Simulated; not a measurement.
The system is TiS2, space group P-3m1.

```xyz
3
Lattice="3.4120 0.0000 0.0000 -1.7060 2.9549 0.0000 0.0000 0.0000 5.6950" Properties=species:S:1:pos:R:3 pbc="T T T"
Ti    0.0000    0.0000    0.0000
S     1.7060    0.9850    4.2713
S     0.0000    1.9699    1.4238
```

Level of theory: DFT, PBE, plane-wave PAW, default files, scalar-relativistic, ground state. Run with cutoff 420 eV, 8×8×4 k-mesh, Fermi-Dirac occupations, smearing width 0.05 eV, k spacing 0.28 Å⁻¹, paw, PAW set soft 2.

The database entry behind the starting cell is an old determination (1949), so it need not match the best structure at ambient conditions.

What does the calculation give for the electronic bands?

An even count of 24 valence electrons could fill 12 bands, but bands overlap in energy here, so the system is a metal. Of the bands kept, 3 cross the Fermi level on this path.

The electronic bands at the labelled points (eV, zero at the Fermi level; # counts the bands kept):

| point | #5 | #6 | #7 | #8 | #9 | #10 | #11 | #12 |
| --- | --- | --- | --- | --- | --- | --- | --- | --- |
| Γ | -2.78 | -0.04 | 0.06 | 0.06 | 0.48 | 0.48 | 0.90 | 3.43 |
| 0.60 of the way | -3.39 | -2.59 | -1.41 | -1.23 | 0.36 | 1.48 | 1.73 | 3.51 |
| M | -2.91 | -2.65 | -2.64 | -1.59 | 0.21 | 1.51 | 1.91 | 3.66 |
| 0.60 of the way | -3.21 | -2.85 | -2.65 | -2.26 | 1.01 | 1.60 | 1.80 | 3.00 |
| K | -4.10 | -2.64 | -2.64 | -2.35 | 1.14 | 1.77 | 1.77 | 2.94 |
| 0.60 of the way | -2.80 | -2.38 | -1.58 | -0.55 | 0.68 | 1.37 | 1.59 | 2.99 |
| Γ | -2.78 | -0.04 | 0.06 | 0.06 | 0.48 | 0.48 | 0.90 | 3.43 |
| 0.60 of the way | -2.75 | -1.52 | -0.06 | -0.06 | 0.47 | 0.47 | 1.38 | 3.62 |
| A | -2.74 | -2.45 | -0.12 | -0.12 | 0.46 | 0.46 | 1.49 | 3.73 |
| 0.40 of the way | -2.64 | -2.24 | -1.40 | -1.06 | 0.54 | 1.38 | 1.97 | 2.80 |
| L | -2.82 | -2.81 | -1.26 | -1.26 | -0.06 | 1.50 | 1.88 | 3.33 |
| 0.60 of the way | -3.11 | -2.98 | -2.27 | -1.80 | 0.75 | 1.57 | 1.64 | 3.16 |
| H | -3.83 | -3.03 | -2.21 | -2.21 | 1.16 | 1.46 | 1.46 | 3.62 |
| 0.60 of the way | -2.78 | -2.16 | -1.65 | -1.31 | 0.84 | 1.21 | 2.04 | 2.87 |
| A | -2.74 | -2.45 | -0.12 | -0.12 | 0.46 | 0.46 | 1.49 | 3.73 |
| jump to L | -2.82 | -2.81 | -1.26 | -1.26 | -0.06 | 1.50 | 1.88 | 3.33 |
| 0.40 of the way | -2.87 | -2.77 | -1.70 | -1.37 | 0.08 | 1.51 | 1.89 | 3.49 |
| M | -2.91 | -2.65 | -2.64 | -1.59 | 0.21 | 1.51 | 1.91 | 3.66 |
| jump to K | -4.10 | -2.64 | -2.64 | -2.35 | 1.14 | 1.77 | 1.77 | 2.94 |
| 0.40 of the way | -4.17 | -2.54 | -2.48 | -2.48 | 1.15 | 1.64 | 1.64 | 3.17 |
| H | -3.83 | -3.03 | -2.21 | -2.21 | 1.16 | 1.46 | 1.46 | 3.62 |

Wall times in the study that this comes from, which may hold more runs than are used here (PBE, TiS2, 3 atoms, cutoff 420 eV), all on 4 threads of Intel Xeon at 2.50GHz (Skylake/Cascade Lake), shared host:

| run | k-mesh | dense mesh | runs | wall time |
| --- | --- | --- | --- | --- |
| SCF and bands | 8×8×4 | – | 1 | 2.4 s |
| SCF and optical response | 11×11×6 | 12×12×5 | 7 | 2 to 2.4 min each |

[Logs are printed without paths, hosts, clocks, repeated set-up lines and the standing remarks that a program may print on its own settings, such as how far it seeks lower states.]

[Hosts, paths, dates, database ids (printed as entryN), source tags and the programs' standing remarks are cut or masked in the printed files.]
